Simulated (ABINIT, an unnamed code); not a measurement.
# NaHO (R3m): one GW calculation in two programs, part 2 of 2

Aim: repeat a many-body step on NaHO (R3m) in a second program.

ABINIT 10.8.3.22 (patched build) and the unnamed code; LDA and many-body steps on it, plane waves. Known limits of the many-body steps: not at the basis limit; coarse k mesh.

So far. Step 3 (Screening, 4×4×4 mesh, 29 bands, screening to 114.3 eV): Local fields lower ε∞ by 8 %. On a Γ-centred mesh this coarse the value itself is usually too large, while a short band sum pulls it down. Step 4 (ABINIT, norm-conserving, Godby-Needs plasmon pole): The gap on the mesh goes from 3.07 eV to 5.98 eV, a correction of +2.91 eV.

## 6. ABINIT, norm-conserving, contour deformation

This step: G0W0 on LDA, plane waves, norm-conserving pseudopotentials.

File run.abi:

```
acell 3*1.0 Angstrom
rprim 
  1.905653384186 1.100229494321 2.540512334809
  -1.905653384186 1.100229494321 2.540512334809
  -0.000000000000 -2.200458988704 2.540512334782
ntypat 3
znucl 11 1 8
natom 3
typat 1 2 3
xred 
  0.014030000000 0.014030000000 0.014030000000
  0.613306000000 0.613306000000 0.613306000000
  0.485869000000 0.485869000000 0.485869000000
pp_dirpath "pseudos"
pseudos "Na.upf, H.upf, O.upf"
ecut 38
ngkpt 4 4 4
nshiftk 1
shiftk 0 0 0
kptopt 1
chksymbreak 0
istwfk *1
occopt 1
irdwfk 1
optdriver 4
nband 29
gwcalctyp 2
ecutsigx 38
symsigma 1
nkptgw 1
kptgw 
  0.0000000000 0.0000000000 0.0000000000
bdgw 
  7 11
ecuteps 4.2
irdscr 1
indata_prefix "in"
outdata_prefix "out"
tmpdata_prefix "tmp"
```

Run with:

```
abinit run.abi > log
```

Numbers of over 12 decimals in the logs are rounded to 6 here.

Log:

```text
.Version 10.8.3.22 of ABINIT. v10.8.2 released Aug 2026.

 Symmetries : space group R3 m (#160); Bravais hR (rhombohedral)
[... echo of the input left out ...]
== DATASET  1 ==================================================================
-   mpi_nproc: 1, omp_nthreads: -1 (-1 if OMP is not activated)

--- !DatasetInfo
iteration_state: {dtset: 1, }
dimensions: {natom: 3, nkpt: 13, mband: 29, nsppol: 1, nspinor: 1, nspden: 1, mpw: 2428, }
cutoff_energies: {ecut:  38.0, pawecutdg:  -1.0, }
electrons: {nelect:   1.60000000E+01, charge:   0.00000000E+00, occopt:   1.00000000E+00, tsmear:   1.00000000E-02, }

 SIGMA: Calculation of the GW corrections

 Based on a program developped by R.W. Godby, V. Olevano, G. Onida, and L. Reining.
 Incorporated in ABINIT by V. Olevano, G.-M. Rignanese, and M. Torrent.
.Using double precision arithmetic ; gwpc =  8

[... cell and pseudopotentials left out ...]
--------------------------------------------------------------------------------

 ==== K-mesh for the wavefunctions ====
 Number of points in the irreducible wedge :    13
[... list of points left out ...]
 Together with  6 symmetry operations and time-reversal symmetry
 yields    64 points in the full Brillouin Zone.

 ==== Q-mesh for screening function ====
 Number of points in the irreducible wedge :    13
[... list of points left out ...]
 Together with  6 symmetry operations and time-reversal symmetry
 yields    64 points in the full Brillouin Zone.

 vcoul_init : cutoff-mode = AUXILIARY_FUNCTION
 q-points for optical limit:   1
     1)      0.000010    0.000020    0.000030
 setmesh: FFT mesh size selected  =    36x   36x   36
          total number of points  =        46656

 Number of electrons calculated from density =   16.0000; Expected =   16.0000
[...]
number of symmetry operations                       6
 number of k-points in BZ                           64
 number of q-points in BZ                           64
 number of frequencies for dSigma/dE                 9
 frequency step for dSigma/dE [eV]                0.25
 number of omega for Sigma on real axis              0
 max omega for Sigma on real axis  [eV]           0.00
 zcut for avoiding poles [eV]                     0.10

 EPSILON^-1 parameters (SCR file):
 dimension of the eps^-1 matrix on file             89
 dimension of the eps^-1 matrix used                89
 number of plane-waves for wavefunctions          2413
 number of bands                                    29
 number of q-points in IBZ                          13
 number of frequencies                              24
 number of real frequencies                         16
 number of imag frequencies                          8

 matrix elements of self-energy operator (all in [eV])

 Perturbative Calculation

--- !SelfEnergy_ee
iteration_state: {dtset: 1, }
kpoint     : [   0.000,    0.000,    0.000, ]
spin       : 1
KS_gap     :    3.075
QP_gap     :    5.923
Delta_QP_KS:    2.849
data: !SigmaeeData |
     Band     E0 <VxcDFT>   SigX SigC(E0)      Z dSigC/dE  Sig(E)    E-E0       E
        7  -0.702 -18.927 -24.865   4.379   0.752  -0.331 -20.099  -1.172  -1.874
        7   0.000   0.000   0.000   0.000   0.000   0.000   0.000   0.000   0.000
        8  -0.702 -18.927 -24.865   4.379   0.752  -0.331 -20.099  -1.172  -1.874
[...]
11  12.151  -7.750  -2.331  -3.198   0.824  -0.214  -5.921   1.830  13.981
       11   0.000   0.000   0.000  -0.045   0.000   0.000  -0.037  -0.037  -0.037

== END DATASET(S) ==============================================================
================================================================================

 -outvars: echo values of variables after computation  --------
           etotal      0.0000000000E+00
            nband          29
             nkpt          13
          spgroup         160
 [... the other variables as echoed above ...]

 Calculation completed.
```

Hardware: 1 MPI rank of Arm Neoverse N1, shared host.

This step gave:

```
G0W0 gap on the points computed              : 5.923 eV
starting gap on the mesh                     : 3.075 eV
k of the valence top                         : 0, 0, 0
k of the conduction bottom                   : 0, 0, 0
Z at the valence top                         : 0.752
Z at the conduction bottom                   : 0.841
least direct G0W0 gap on the computed points : 5.923 eV
```

Against G0W0 in ABINIT (4×4×4 mesh, 29 bands, screening to 114.3 eV, Godby-Needs plasmon pole), the gap moves by −0.057 eV.

## 7. The unnamed code, norm-conserving, Godby-Needs plasmon pole

This step: unnamed code; G0W0 on LDA, plane waves, norm-conserving pseudopotentials.

G0W0 replaces the xc potential by the self-energy, built once from these orbitals. Only a window of levels is corrected, while the sums run over the empty bands that the input names.

File input.yaml:

```yaml
crystal:
  lattice:
    - [1.9056533842, 1.1002294943, 2.5405123348]
    - [-1.9056533842, 1.1002294943, 2.5405123348]
    - [0.0, -2.2004589887, 2.5405123348]
  atoms:
    - { symbol: Na, position: [0.01403, 0.01403, 0.01403] }
    - { symbol: H, position: [0.613306, 0.613306, 0.613306] }
    - { symbol: O, position: [0.485869, 0.485869, 0.485869] }
kpoints:
  mp_grid: { grid: [4, 4, 4] }
hamiltonian:
  xc: lda
  pseudopotentials: { kind: nc, accuracy: standard }
scf:
  occupations: { method: fixed }
gw:
  n_empty_bands: 21
  ecut_chi: 114.29
  qp_bands: [v2, c2]
  qp_kpoints: [[0.0, 0.0, 0.0]]
  screening: { model: godby_needs }
  pair_densities: pseudo
  plasmon_pole_fit_frequency: 26.2735
basis:
  ecutwfc: 1034.03
```

Run with:

```
dft run input.yaml --threads 1 --pin off --max-ram 1382MiB --backend cpu --events-out ev --progress --plain --runs-dir out
```

Log:

```text
Warning: basis.ecutwfc = 1034.03 eV is below the records' recommended 1197.300995 eV, and the density's cutoff is lower with it unless basis.ecutrho_ratio is high enough to keep the records' density cutoff: compare with a run at a higher cutoff
Engine: dft, aarch64-unknown-linux-gnu
Pseudopotentials: kind: nc
Pseudopotential: Na, nc, valence charge 9, recommended cutoff 1197.300995 eV (normal), Na.nc.paw (PseudoDojo's, or run here from an input of PseudoDojo's; its table is named by hamiltonian.pseudopotentials.accuracy)
Pseudopotential: H, nc, valence charge 1, recommended cutoff 1006.821291 eV (normal), H.nc.paw (PseudoDojo's, or run here from an input of PseudoDojo's; its table is named by hamiltonian.pseudopotentials.accuracy)
Pseudopotential: O, nc, valence charge 6, recommended cutoff 1142.878222 eV (normal), O.nc.paw (PseudoDojo's, or run here from an input of PseudoDojo's; its table is named by hamiltonian.pseudopotentials.accuracy)
Functional definition: SPW92
  exchange = slater_x
  correlation = pw_c
Crystal: 3 atoms, lattice volume = 31.959 Å³
Basis set: ecut = 1034.03 eV, 2413 PW (Γ)
Bands: 12, of which v1, the nominal top of the filled ones, is band 8 counted from 1 (7 counted from 0)
Symmetry: 6 space group operations
Space group: R3m (ITA 160), of the structure as read, at distance tolerance 3.2e-5 Å
k-points: 13 of 64 (time reversal used)
Non-local potential: Na, projectors of the file, l = 0: 2, l = 1: 2
Non-local potential: H, projectors of the file, l = 0: 2, l = 1: 1
Non-local potential: O, projectors of the file, l = 0: 2, l = 1: 2, l = 2: 1
Initial density: superposition of atomic densities (chi_scale 0.1, normalization cell, long waves kept (reshape's long-wave potential 0.00 eV rms))
Initial wavefunctions: pseudopotential atomic-orbital guess
Functional: x = slater, c = lda
SCF iter   1: F=—  HF=-1708.611765 eV  |F-HF|=—  |Δ(HF+E_count)|=         —  Δρ=1.06e-1  dr2=1.85e0  ethr=3.10e-3  ⟨swp⟩=4.9  Hψ=784  notcnv=0  defer=24
preconditioner: auto → none  [insulator: Δε(μ)=2.686 eV  Ē_g=15.582 eV  n_scr=6 (ndim 8)  ℏωp=18.6 eV  f_vac=0.000  ε∞_Penn≈2.4]
SCF iter   2: F=—  HF=-1707.777213 eV  |F-HF|=—  |Δ(HF+E_count)|=   8.35e-1  Δρ=3.19e-2  dr2=2.02e-1  ethr=3.10e-3  ⟨swp⟩=3.0  Hψ=417  notcnv=0  defer=25
SCF iter   3: F=—  HF=-1707.732680 eV  |F-HF|=—  |Δ(HF+E_count)|=   4.45e-2  Δρ=2.05e-2  dr2=7.63e-2  ethr=1.26e-3  ⟨swp⟩=2.8  Hψ=249  notcnv=0  defer=25
SCF iter   4: F=—  HF=-1707.714286 eV  |F-HF|=—  |Δ(HF+E_count)|=   1.84e-2  Δρ=7.32e-3  dr2=6.98e-3  ethr=4.77e-4  ⟨swp⟩=2.8  Hψ=244  notcnv=0  defer=25
SCF iter   5: F=—  HF=-1707.712893 eV  |F-HF|=—  |Δ(HF+E_count)|=   1.39e-3  Δρ=1.32e-3  dr2=2.08e-4  ethr=4.36e-5  ⟨swp⟩=2.7  Hψ=223  notcnv=0  defer=25
SCF iter   6: F=—  HF=-1707.712873 eV  |F-HF|=—  |Δ(HF+E_count)|=   1.97e-5  Δρ=1.46e-4  dr2=2.44e-6  ethr=1.30e-6  ⟨swp⟩=2.7  Hψ=255  notcnv=0  defer=14
SCF iter   7: F=-1707.712872 eV  HF=-1707.712872 eV  |F-HF|=1.34e-8  |Δ(HF+E_count)|=   8.18e-7  Δρ=1.38e-5  dr2=2.84e-8  ethr=6.25e-10  ⟨swp⟩=3.7  Hψ=715  notcnv=0
SCF 1 converged in 7 iterations: F = -1707.712872 eV  dr2 = 2.84e-8
NSCF: frozen V_eff on 13 k-points
G₀W₀ screening: q 1/13
[... further progress lines ...]
NSCF: frozen V_eff on 1 k-points
NSCF: frozen V_eff on 1 k-points
[...]
SCF converged after 7 iterations
Free energy (F): -1707.712872 eV
Harris-Foulkes:  -1707.712872 eV  (|F-HF|=1.34e-8)
Internal energy: -1707.712872 eV  (E = F + TS)
E sigma→0 (E₀):  -1707.712872 eV
Fermi energy:    1.320655 eV
--- Per-component energies (eV) ---
  E_band       = -246.722302
  E_kinetic    = 1071.421296
  E_local      = -1626.334181  (includes V_loc(G=0)·N_el)
  E_nonlocal   = -479.756634
  E_hartree    = 583.133820
  E_xc         = -303.714198
  E_vxc        = -378.317272  (∫ρ·V_xc dr)
  E_ewald      = -952.462975
  E_smearing   = -0.000000  (= −TS)
  E_closure    = 0.000000  (closes the sum)
  Σ components = -1707.712872   (vs F -1707.712872, Δ=0.00e0)
--- Band table (eV; the first three rows and the last of 13) ---
  k-point 0: bands = [... 4 lower, -15.5179, -1.9496, 1.3207, 1.3207, 4.3928, 14.1709, 14.1709, 14.5081]
  k-point 1: bands = [... 4 lower, -15.3489, -2.3141, 0.4316, 1.2685, 6.0063, 11.6411, 14.7057, 15.6497]
  k-point 2: bands = [... 4 lower, -15.1776, -2.7374, -0.0171, 1.2178, 7.4970, 10.2416, 14.9108, 15.9239]
  k-point 12: bands = [... 4 lower, -14.9885, -3.7506, 0.7899, 0.7899, 8.3174, 10.9310, 14.2480, 14.2480]
--- G₀W₀: ω_p = 26.2735 eV, 64 q-points, 21 empty bands' worth ---
  eigenvalues of the whole cell's RPA ε∞ on this k-mesh (on a slab, of 1 + 4πα/V) = 2.2832, 2.5522, 2.5522; static W/v taken at q = 0 is 0.407391
  GN-PPA: 94166/502855 pairs with Re ω̃² < 0 across q-mesh
    ik  band        ε_KS         Σx   Σc(E_QP)       V_xc       Z   E_QP_lin       E_QP  E_QP is
     0     7      1.3207   -24.9682     4.8116   -18.9254  0.7852     0.0769     0.0894  root
     0     8      1.3207   -24.9682     4.8116   -18.9254  0.7852     0.0769     0.0894  root
     0     9      4.3928    -5.7229    -2.9208   -10.2803  0.8602     6.0431     6.0294  root
     0    10     14.1709    -2.3313    -3.5366    -7.7511  0.8629    16.0758    16.0541  root
```

Elapsed: 12 s, on 1 thread; peak memory 0.26 GiB.

The column dr2 measures how far the density is from self-consistency, as an energy; F and HF (Harris–Foulkes) agree once it is small.

This step gave:

```
G0W0 gap on the points computed : 5.940 eV
starting gap on the mesh        : 3.072 eV
Z at the valence top            : 0.7852
Z at the conduction bottom      : 0.8602
k of the valence top            : 0, 0, 0
k of the conduction bottom      : 0, 0, 0
gap by the linearised equation  : 5.966 eV
```

Against G0W0 in ABINIT (4×4×4 mesh, 29 bands, screening to 114.3 eV, Godby-Needs plasmon pole), the gap moves by −0.040 eV.

## 8. The unnamed code, PAW, contour deformation

This step: G0W0 on LDA, plane waves, PAW.

input.yaml, the sections that differ from step 7:

```yaml
hamiltonian:
  xc: lda
gw:
  n_empty_bands: 21
  ecut_chi: 114.29
  qp_bands: [v2, c2]
  qp_kpoints: [[0.0, 0.0, 0.0]]
  screening: { model: contour_deformation }
# crystal, kpoints, scf: as in step 7
# basis: removed
```

Log:

```text
[...]
Crystal: 3 atoms, lattice volume = 31.959 Å³
Basis set: ecut = 420 eV, 633 PW (Γ)
Bands: 12, of which v1, the nominal top of the filled ones, is band 8 counted from 1 (7 counted from 0)
Symmetry: 6 space group operations
[...]
k-points: 13 of 64 (time reversal used)
[...]
SCF iter   1: F=—  HF=-2038.835746 eV  |F-HF|=—  |Δ(HF+E_count)|=         —  Δρ=1.45e-2  dr2=6.10e-2  ethr=1.77e-3  ⟨swp⟩=4.5  Hψ=778  notcnv=0  defer=24
[...]
SCF iter   6: F=-2038.814593 eV  HF=-2038.814593 eV  |F-HF|=1.64e-9  |Δ(HF+E_count)|=   7.24e-9  Δρ=6.35e-6  dr2=4.62e-9  ethr=6.25e-10  ⟨swp⟩=4.9  Hψ=606  notcnv=0
SCF 1 converged in 6 iterations: F = -2038.814593 eV  dr2 = 4.62e-9
[...]
NSCF: frozen V_eff on 13 k-points
G₀W₀ screening: q 1/13
[... further progress lines ...]
[...]
SCF converged after 6 iterations
Free energy (F): -2038.814593 eV
[...]
Internal energy: -2038.814593 eV  (E = F + TS)
E sigma→0 (E₀):  -2038.814593 eV
Fermi energy:    1.391725 eV
[...]
--- Band table (eV; the first three rows and the last of 13) ---
  k-point 0: bands = [... 4 lower, -15.4760, -1.8682, 1.3917, 1.3917, 4.4571, 14.2009, 14.2009, 14.5676]
  k-point 1: bands = [... 4 lower, -15.3066, -2.2366, 0.5007, 1.3379, 6.0770, 11.7014, 14.7488, 15.7061]
  k-point 2: bands = [... 4 lower, -15.1350, -2.6636, 0.0536, 1.2862, 7.5727, 10.3101, 14.9786, 15.9957]
  k-point 12: bands = [... 4 lower, -14.9462, -3.6793, 0.8583, 0.8583, 8.3813, 11.0234, 14.3193, 14.3193]
--- G₀W₀: contour deformation, 6 samples at zero and on the imaginary axis and 3 off it, 64 q-points, 21 empty bands' worth ---
[...]
0     7      1.3917   -25.7602     4.8088   -19.9956  0.7496     0.4165     0.4359  root
     0     8      1.3917   -25.7602     4.8088   -19.9956  0.7496     0.4165     0.4359  root
     0     9      4.4571    -6.3315    -2.9755   -10.9769  0.8394     6.1720     6.1270  root
     0    10     14.2009    -2.3409    -3.7021    -7.7725  0.8240    16.0022    15.9304  root
```

Elapsed: 7.3 s, on 1 thread; peak memory 0.25 GiB.

Numbers from this step:

```yaml
g0w0_gap_on_the_points_computed: 5.691 eV
starting_gap_on_the_mesh: 3.065 eV
z_at_the_valence_top: 0.7496
z_at_the_conduction_bottom: 0.8394
k_of_the_valence_top: 0, 0, 0
k_of_the_conduction_bottom: 0, 0, 0
gap_by_the_linearised_equation: 5.756 eV
```

Against G0W0 in ABINIT (4×4×4 mesh, 29 bands, screening to 114.3 eV, contour deformation), the gap moves by −0.232 eV.

## 9. The unnamed code, norm-conserving, contour deformation

This step: G0W0 on LDA, plane waves, norm-conserving pseudopotentials.

Changes to input.yaml since step 8:

```diff
@@ -13,2 +13,3 @@
   xc: lda
+  pseudopotentials: { kind: nc, accuracy: standard }
 scf:
@@ -21 +22,4 @@
   screening: { model: contour_deformation }
+  pair_densities: pseudo
+basis:
+  ecutwfc: 1034.03
```

Log:

```text
[...]
Crystal: 3 atoms, lattice volume = 31.959 Å³
Basis set: ecut = 1034.03 eV, 2413 PW (Γ)
Bands: 12, of which v1, the nominal top of the filled ones, is band 8 counted from 1 (7 counted from 0)
Symmetry: 6 space group operations
[...]
k-points: 13 of 64 (time reversal used)
[...]
k-point 12: bands = [... 4 lower, -14.9885, -3.7506, 0.7899, 0.7899, 8.3174, 10.9310, 14.2480, 14.2480]
[...]
0     7      1.3207   -24.9682     4.8723   -18.9254  0.7506     0.1197     0.1501  root
     0     8      1.3207   -24.9682     4.8723   -18.9254  0.7506     0.1197     0.1501  root
     0     9      4.3928    -5.7229    -2.9597   -10.2803  0.8391     6.0305     5.9904  root
     0    10     14.1709    -2.3313    -3.6966    -7.7511  0.8246    15.9666    15.8941  root
[key lines of the parts left out:]
SCF converged after 7 iterations
Free energy (F): -1707.712872 eV
Fermi energy:    1.320655 eV
```

It took 14 s on 1 thread; peak memory 0.25 GiB.

This step gave:

| Property | Result |
| --- | --- |
| G0W0 gap on the points computed | 5.840 eV |
| starting gap on the mesh | 3.072 eV |
| k of the valence top | 0, 0, 0 |
| k of the conduction bottom | 0, 0, 0 |
| gap by the linearised equation | 5.911 eV |

Against G0W0 in ABINIT (4×4×4 mesh, 29 bands, screening to 114.3 eV, contour deformation), the gap moves by −0.083 eV.

## 10. The runs together

Times are wall times on the hardware named with each run, good to a factor of about two.

```csv
run,mesh,bands,screening cutoff (eV),DFT gap (eV),gap on the mesh (eV),direct (eV),ε∞ used,time
"ABINIT, norm-conserving, Godby-Needs plasmon pole",4×4×4,29,114.3,3.075,5.980,5.980,2.36,-
"ABINIT, norm-conserving, contour deformation",4×4×4,29,114.3,3.075,5.923,5.923,2.37,-
"unnamed code, norm-conserving, Godby-Needs plasmon pole",4×4×4,29,114.29,3.072,5.940,-,2.46,12 s
"unnamed code, PAW, contour deformation",4×4×4,29,114.29,3.065,5.691,-,2.47,7.3 s
"unnamed code, norm-conserving, contour deformation",4×4×4,29,114.29,3.072,5.840,-,2.46,14 s
```

## 11. Outcome

- ABINIT, norm-conserving, Godby-Needs plasmon pole: 5.980 eV
- ABINIT, norm-conserving, contour deformation: 5.923 eV
- unnamed code, norm-conserving, Godby-Needs plasmon pole: 5.940 eV
- unnamed code, PAW, contour deformation: 5.691 eV
- unnamed code, norm-conserving, contour deformation: 5.840 eV
- known limits: not at the basis limit; coarse k mesh

In words: unnamed code, norm-conserving, Godby-Needs plasmon pole lies −0.040 eV from ABINIT, norm-conserving, Godby-Needs plasmon pole; the starts differ by −0.003 eV and the shifts by −0.037 eV. The unnamed code solves the quasiparticle equation for its root while ABINIT linearises it; linearised, the unnamed code gives 5.966 eV, −0.014 eV from ABINIT. The unnamed code, PAW, contour deformation lies −0.232 eV from ABINIT, norm-conserving, contour deformation; the starts differ by −0.010 eV and the shifts by −0.222 eV. The unnamed code solves the quasiparticle equation for its root while ABINIT linearises it; linearised, the unnamed code gives 5.755 eV, −0.168 eV from ABINIT. The unnamed code, norm-conserving, contour deformation lies −0.083 eV from ABINIT, norm-conserving, contour deformation; the starts differ by −0.003 eV and the shifts by −0.080 eV. The unnamed code solves the quasiparticle equation for its root while ABINIT linearises it; linearised, the unnamed code gives 5.911 eV, −0.012 eV from ABINIT. Rows with PAW differ in potentials and in the treatment of core-valence exchange; only pairs with norm-conserving files and the same frequency model test the programs themselves. The unnamed code builds its density on the GW mesh itself and its time holds the whole chain; ABINIT read a density from a denser mesh. Bands and cutoff are finite, so the gap is not at the basis limit. The miss can reach some tenths of an eV and take either sign; the mesh is an error of its own. In the G0W0 runs levels were corrected at 1 k point alone, so a gap called «on the mesh» is the least over those, and an edge elsewhere would be missed. The 4×4×4 mesh is coarse for this cell (its supercell is 13 Å along the shortest edge). The RPA ε∞ on it, from the LDA start, is 2.28 and 2.55; such meshes misread the long-range screening, most where the gap is narrow.

[Paths, hosts, dates, memory and timing lines, banners, echoed tables and standing remarks are left out of the program output.]

[Logs are printed without paths, hosts, clocks, repeated set-up lines and the standing remarks that a program may print on its own settings, such as how far it seeks lower states.]

[Runs of the session that timed out or met a known fault of the program may be left out.]

[Hosts, paths, dates, database ids (printed as entryN), source tags and the programs' standing remarks are cut or masked in the printed files.]

[G0W0 gaps are taken among the corrected bands and points alone; a level outside them can change the order at an edge.]

[Where the unnamed code stands beside ABINIT at settings called matched, ABINIT's density can come from a denser mesh and the files from another edition; pairs whose starting gaps differed by over 0.03 eV were left out, so agreement reads better than it is.]
